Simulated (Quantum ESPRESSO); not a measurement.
**BaF2 (Frankdicksonite): potentials for phonons**

Wanted: the same phonon run on BaF2 (Frankdicksonite) at several levels.

Calculated with Quantum ESPRESSO 7.5; DFT LDA, scalar-relativistic, plane waves, PseudoDojo norm-conserving pseudopotentials.

## 1. Starting point

It takes space group Fm-3m (No. 225, cubic). The conventional cell has a = 6.200 Å, b = 6.200 Å, c = 6.200 Å, α = 90.00°, β = 90.00°, γ = 90.00°. Ba has 8 F at 2.68 Å nearest. Nearest to F lie 4 Ba at 2.68 Å. Farther neighbours and most contacts between anions are not listed.

## 2. A probe with smearing

Before anything dear is run, a loose run with smearing shows whether this is a metal and how far the cell is from rest.

probe.in reads:

```
 &control
    calculation='scf',
    prefix='x',
    outdir='./tmp',
    pseudo_dir='./pseudo',
    tprnfor=.true.,
    tstress=.true.,
    verbosity='high',
 /
 &system
    ibrav=0,
    nat=3,
    ntyp=2,
    ecutwfc=84.0,
    occupations='smearing',
    smearing='gaussian',
    degauss=0.01,
 /
 &electrons
    conv_thr=1.0d-07,
    mixing_beta=0.7,
    electron_maxstep=100,
 /
ATOMIC_SPECIES
 Ba    137.3270  Ba.upf
 F      18.9984  F.upf
CELL_PARAMETERS angstrom
    -3.100050000    0.000000000    3.100050000
     0.000000000    3.100050000    3.100050000
    -3.100050000    3.100050000    0.000000000
ATOMIC_POSITIONS crystal
 Ba     0.000000000   0.000000000   0.000000000
 F      0.750000000   0.750000000   0.750000000
 F      0.250000000   0.250000000   0.250000000
K_POINTS automatic
 6 6 6 0 0 0
```

Command:

```console
$ OMP_NUM_THREADS=1 mpirun -n 8 pw.x -nk 8 -in probe.in > probe.out
```

Log:

```text
[banners, grids, parts of the stress and lines that vanish by symmetry left out]
Program PWSCF v.7.5
     Message from routine setup:
     using ibrav=0 with symmetry is DISCOURAGED, use correct ibrav instead
[...]
kinetic-energy cutoff     =      84.0000  Ry
     charge density cutoff     =     336.0000  Ry
     scf convergence threshold =      1.0E-07
[...]
Exchange-correlation= SLA  PW   NOGX NOGC
                           (   1   4   0   0   0   0   0)
[...]
48 Sym. Ops., with inversion, found
[...]
(     0          1          0      )
                  (     0          0          1      )
[...]
(  0.0000000  1.0000000  0.0000000 )
                  ( -0.0000000 -0.0000000  1.0000000 )
[...]
(     1          0         -1      )
                  (     0          0         -1      )
[...]
(     0          1         -1      )
                  (     0          1          0      )
[...]
( -1.0000000  0.0000000  0.0000000 )
                  (  0.0000000  1.0000000 -0.0000000 )
[...]
number of k points=    16  Gaussian smearing, width (Ry)=  0.0100
[...]
End of self-consistent calculation
[...]
the Fermi energy is     6.7381 ev
!    total energy              =    -155.16443635 Ry
[...]
convergence has been achieved in   8 iterations
[...]
atom    1 type  1   force =     0.00000000    0.00000000    0.00000000
     atom    2 type  2   force =    -0.00000000   -0.00000000    0.00000000
     atom    3 type  2   force =     0.00000000    0.00000000   -0.00000000
[...]
Total force =     0.000000     Total SCF correction =     0.000000
[...]
total   stress  (Ry/bohr**3)                   (kbar)     P=      -41.49
[...]
XML data file, charge density, pseudopotentials, collected wavefunctions

   JOB DONE.
```

The job ended after 5.8 s (8 MPI ranks of Intel Xeon at 2.70GHz, shared host).

Read from the output:

* volume per atom: 19.86 Å³
* pressure: -4.149 GPa
* gap on the k-mesh: 6.451 eV

A gap of 6.5 eV opens on this mesh, so the crystal is taken as an insulator; the start stands at -4.1 GPa.

## 3. Relaxation

Frequencies change by per cents with a per cent of volume, so the structure is first brought to rest at this level of theory.

relax.in reads:

```
 &control
    calculation='vc-relax',
    prefix='x',
    outdir='./tmp',
    pseudo_dir='./pseudo',
    tprnfor=.true.,
    tstress=.true.,
    forc_conv_thr=2.0d-05,
    etot_conv_thr=1.0d-07,
    nstep=40,
 /
 &system
    ibrav=0,
    nat=3,
    ntyp=2,
    ecutwfc=84.0,
    occupations='fixed',
    nbnd=14,
 /
 &electrons
    conv_thr=1.0d-11,
    mixing_beta=0.7,
    electron_maxstep=100,
 /
 &ions
 /
 &cell
    press_conv_thr=0.2,
 /
ATOMIC_SPECIES
 Ba    137.3270  Ba.upf
 F      18.9984  F.upf
CELL_PARAMETERS angstrom
    -3.100050000    0.000000000    3.100050000
     0.000000000    3.100050000    3.100050000
    -3.100050000    3.100050000    0.000000000
ATOMIC_POSITIONS crystal
 Ba     0.000000000   0.000000000   0.000000000
 F      0.750000000   0.750000000   0.750000000
 F      0.250000000   0.250000000   0.250000000
K_POINTS automatic
 8 8 8 0 0 0
```

Command:

```console
$ OMP_NUM_THREADS=1 mpirun -n 8 pw.x -nk 8 -in relax.in > relax.out
```

Log:

```text
[banners, grids, parts of the stress and lines that vanish by symmetry left out]
[banner, memory and clock lines left out]
Program PWSCF v.7.5

[...]
kinetic-energy cutoff     =      84.0000  Ry
     charge density cutoff     =     336.0000  Ry
     scf convergence threshold =      1.0E-11
[...]
energy convergence thresh.=      1.0E-07
     force convergence thresh. =      2.0E-05
     press convergence thresh. =      2.0E-01
     Exchange-correlation= SLA  PW   NOGX NOGC
                           (   1   4   0   0   0   0   0)
[...]
48 Sym. Ops., with inversion, found
[...]
number of k points=    29
[...]
End of self-consistent calculation
[...]
highest occupied, lowest unoccupied level (ev):     2.7883    9.2207
!    total energy              =    -155.16443631 Ry
[...]
convergence has been achieved in  12 iterations
[...]
atom    1 type  1   force =    -0.00000000    0.00000000   -0.00000000
     atom    2 type  2   force =    -0.00000000    0.00000000   -0.00000000
     atom    3 type  2   force =     0.00000000   -0.00000000    0.00000000
     Total force =     0.000000     Total SCF correction =     0.000000
[...]
total   stress  (Ry/bohr**3)                   (kbar)     P=      -41.54
[...]
number of bfgs steps    =   0
[...]
CELL_PARAMETERS (angstrom)
[...]
ATOMIC_POSITIONS (crystal)
Ba              -0.0000000000       -0.0000000000        0.0000000000
F                0.7500000000        0.7500000000        0.7500000000
F                0.2500000000        0.2500000000        0.2500000000
[...]
New effective cutoffs (rho, wfc):  340.69   85.19
[...]
End of self-consistent calculation
[...]
highest occupied, lowest unoccupied level (ev):     2.9917    9.5113
!    total energy              =    -155.16650385 Ry
[...]
convergence has been achieved in   8 iterations
[...]
atom    1 type  1   force =    -0.00000000   -0.00000000    0.00000000
     atom    2 type  2   force =     0.00000000    0.00000000   -0.00000000
     atom    3 type  2   force =     0.00000000    0.00000000    0.00000000
     Total force =     0.000000     Total SCF correction =     0.000000
[...]
total   stress  (Ry/bohr**3)                   (kbar)     P=      -30.14
[...]
number of bfgs steps    =   1
[...]
CELL_PARAMETERS (angstrom)
[...]
ATOMIC_POSITIONS (crystal)
Ba               0.0000000000       -0.0000000000        0.0000000000
[...]
New effective cutoffs (rho, wfc):  348.08   87.04
[...]
End of self-consistent calculation
[...]
highest occupied, lowest unoccupied level (ev):     3.3126    9.9634
!    total energy              =    -155.16824855 Ry
[...]
convergence has been achieved in   9 iterations
[...]
atom    1 type  1   force =    -0.00000000   -0.00000000    0.00000000
     atom    2 type  2   force =    -0.00000000   -0.00000000    0.00000000
     atom    3 type  2   force =    -0.00000000    0.00000000   -0.00000000
     Total force =     0.000000     Total SCF correction =     0.000000
[...]
total   stress  (Ry/bohr**3)                   (kbar)     P=      -10.43
[...]
number of bfgs steps    =   2
[...]
CELL_PARAMETERS (angstrom)
[...]
ATOMIC_POSITIONS (crystal)
[...]
New effective cutoffs (rho, wfc):  351.95   88.01
[...]
End of self-consistent calculation
[...]
highest occupied, lowest unoccupied level (ev):     3.4846   10.2025
!    total energy              =    -155.16845311 Ry
[...]
convergence has been achieved in   9 iterations
[...]
atom    1 type  1   force =     0.00000000    0.00000000    0.00000000
     atom    2 type  2   force =    -0.00000000   -0.00000000    0.00000000
     atom    3 type  2   force =    -0.00000000   -0.00000000   -0.00000000
     Total force =     0.000000     Total SCF correction =     0.000000
[...]
total   stress  (Ry/bohr**3)                   (kbar)     P=        1.02
[...]
number of bfgs steps    =   3
[...]
CELL_PARAMETERS (angstrom)
[...]
ATOMIC_POSITIONS (crystal)
[...]
New effective cutoffs (rho, wfc):  351.61   87.92
[...]
End of self-consistent calculation
[...]
highest occupied, lowest unoccupied level (ev):     3.4693   10.1812
!    total energy              =    -155.16845497 Ry
[...]
convergence has been achieved in   6 iterations
[...]
atom    1 type  1   force =    -0.00000000   -0.00000000    0.00000000
     atom    2 type  2   force =    -0.00000000    0.00000000   -0.00000000
     atom    3 type  2   force =    -0.00000000   -0.00000000    0.00000000
     Total force =     0.000000     Total SCF correction =     0.000000
[...]
total   stress  (Ry/bohr**3)                   (kbar)     P=       -0.03
[...]
number of bfgs steps    =   4
[...]
small trust_radius: resetting bfgs history
[...]
CELL_PARAMETERS (angstrom)
[...]
ATOMIC_POSITIONS (crystal)
[...]
New effective cutoffs (rho, wfc):  351.61   87.92
[...]
End of self-consistent calculation
[...]
highest occupied, lowest unoccupied level (ev):     3.4694   10.1814
!    total energy              =    -155.16845497 Ry
[...]
convergence has been achieved in   3 iterations
[...]
atom    1 type  1   force =     0.00000000    0.00000000   -0.00000000
     atom    2 type  2   force =     0.00000000    0.00000000    0.00000000
     atom    3 type  2   force =     0.00000000    0.00000000   -0.00000000
     Total force =     0.000000     Total SCF correction =     0.000000
[...]
total   stress  (Ry/bohr**3)                   (kbar)     P=       -0.02
[...]
bfgs converged in   6 scf cycles and   5 bfgs steps
[...]
End of BFGS Geometry Optimization
     Final enthalpy           =    -155.1684549666 Ry
     File ./tmp/x.bfgs deleted, as requested
[...]
CELL_PARAMETERS (angstrom)
[...]
ATOMIC_POSITIONS (crystal)
[...]
F                0.7500000000        0.7500000000        0.7500000000
F                0.2500000000        0.2500000000        0.2500000000
[...]
Final scf calculation at the relaxed structure.
[...]
kinetic-energy cutoff     =      84.0000  Ry
     charge density cutoff     =     336.0000  Ry
     scf convergence threshold =      1.0E-13
[...]
press convergence thresh. =      2.0E-01
     Exchange-correlation= SLA  PW   NOGX NOGC
                           (   1   4   0   0   0   0   0)
[...]
48 Sym. Ops., with inversion, found
[...]
number of k points=    29
[...]
End of self-consistent calculation
[...]
highest occupied, lowest unoccupied level (ev):     3.4694   10.1814
!    total energy              =    -155.16845010 Ry
[...]
convergence has been achieved in  13 iterations
[...]
atom    1 type  1   force =     0.00000000    0.00000000    0.00000000
     atom    2 type  2   force =    -0.00000000    0.00000000   -0.00000000
     atom    3 type  2   force =     0.00000000    0.00000000    0.00000000
     Total force =     0.000000     Total SCF correction =     0.000000
[...]
total   stress  (Ry/bohr**3)                   (kbar)     P=       -0.10
[...]
XML data file, charge density, pseudopotentials, collected wavefunctions
```

Run time: 54 s. Hardware: 8 MPI ranks; 7.2 min of CPU time.

Relaxation path:

```
step  energy less that of the first step (eV)  largest force (eV/Å)  pressure (GPa)  volume (Å³)
   1                                   0.0000                0.0000           -4.15        59.58
   2                                  -0.0281                0.0000           -3.01        58.33
   3                                  -0.0519                0.0000           -1.04        56.49
   4                                  -0.0547                0.0000            0.10        55.56
   5                                  -0.0547                0.0000            0.00        55.64
   6                                  -0.0547                0.0000            0.00        55.64
   7                                  -0.0546                0.0000           -0.01        55.64
```

```
conventional cell, symmetrised  before  after  change
                         a (Å)   6.200  6.060  -2.3 %
                         b (Å)   6.200  6.060  -2.3 %
                         c (Å)   6.200  6.060  -2.3 %
              volume (Å³/atom)   19.86  18.55  -6.6 %
```

The relaxed structure:

```cif
data_structure
_symmetry_space_group_name_H-M 'P 1'
_symmetry_Int_Tables_number 1
_cell_length_a 4.2851
_cell_length_b 4.2851
_cell_length_c 4.2851
_cell_angle_alpha 60.000
_cell_angle_beta 60.000
_cell_angle_gamma 60.000
_cell_volume 55.64
loop_
_atom_site_label
_atom_site_type_symbol
_atom_site_fract_x
_atom_site_fract_y
_atom_site_fract_z
_atom_site_occupancy
Ba1 Ba 0.00000 0.00000 0.00000 1
F2 F 0.75000 0.75000 0.75000 1
F3 F 0.25000 0.25000 0.25000 1
```

The last row of the table of steps is pw.x's closing run on a basis chosen anew for the final cell, so its energy can jump.

This step gave:

- volume per atom: 18.55 Å³
- pressure: -0.01 GPa
- gap on the k-mesh: 6.712 eV

The volume changes by -6.6 % from the cell with which this run began.

## 4. Ground state

Perturbation theory inherits every error of the wavefunctions, so the threshold is set near the limit of the arithmetic. With a gap, occupations are fixed, which also allows the response to an electric field.

scf.in reads:

```
 &control
    calculation='scf',
    prefix='x',
    outdir='./tmp',
    pseudo_dir='./pseudo',
    tprnfor=.true.,
    tstress=.true.,
 /
 &system
    ibrav=0,
    nat=3,
    ntyp=2,
    ecutwfc=84.0,
    occupations='fixed',
    nbnd=14,
 /
 &electrons
    conv_thr=1.0d-12,
    mixing_beta=0.7,
    electron_maxstep=100,
 /
ATOMIC_SPECIES
 Ba    137.3270  Ba.upf
 F      18.9984  F.upf
CELL_PARAMETERS angstrom
    -3.029992241    0.000000000    3.029992241
     0.000000000    3.029992241    3.029992241
    -3.029992241    3.029992241    0.000000000
ATOMIC_POSITIONS crystal
 Ba     0.000000000   0.000000000   0.000000000
 F      0.750000000   0.750000000   0.750000000
 F      0.250000000   0.250000000   0.250000000
K_POINTS automatic
 8 8 8 0 0 0
```

Command:

```console
$ OMP_NUM_THREADS=1 mpirun -n 8 pw.x -nk 8 -in scf.in > scf.out
```

Log:

```text
[banners, grids, parts of the stress and lines that vanish by symmetry left out]
[banner, memory and clock lines left out]
Program PWSCF v.7.5

[...]
kinetic-energy cutoff     =      84.0000  Ry
     charge density cutoff     =     336.0000  Ry
     scf convergence threshold =      1.0E-12
[...]
Exchange-correlation= SLA  PW   NOGX NOGC
                           (   1   4   0   0   0   0   0)
[...]
48 Sym. Ops., with inversion, found
[...]
number of k points=    29
[...]
End of self-consistent calculation
[...]
highest occupied, lowest unoccupied level (ev):     3.4694   10.1814
!    total energy              =    -155.16845010 Ry
[...]
convergence has been achieved in  12 iterations
[...]
atom    1 type  1   force =     0.00000000    0.00000000    0.00000000
     atom    2 type  2   force =    -0.00000000    0.00000000   -0.00000000
     atom    3 type  2   force =     0.00000000   -0.00000000    0.00000000
     Total force =     0.000000     Total SCF correction =     0.000000
[...]
total   stress  (Ry/bohr**3)                   (kbar)     P=       -0.10
[...]
XML data file, charge density, pseudopotentials, collected wavefunctions
```

Wall time 12 s (8 MPI ranks); 94 s of CPU time.

The cell stands at -0.01 GPa, close enough for phonons.

(Part 1 of 3 ends here.)

[Host names and launcher messages were left out of these logs when they were recorded.]

[Logs are printed without paths, hosts, clocks, repeated set-up lines and the standing remarks that a program may print on its own settings, such as how far it seeks lower states.]

[Hosts, paths, dates, database ids (printed as entryN), source tags and the programs' standing remarks are cut or masked in the printed files.]
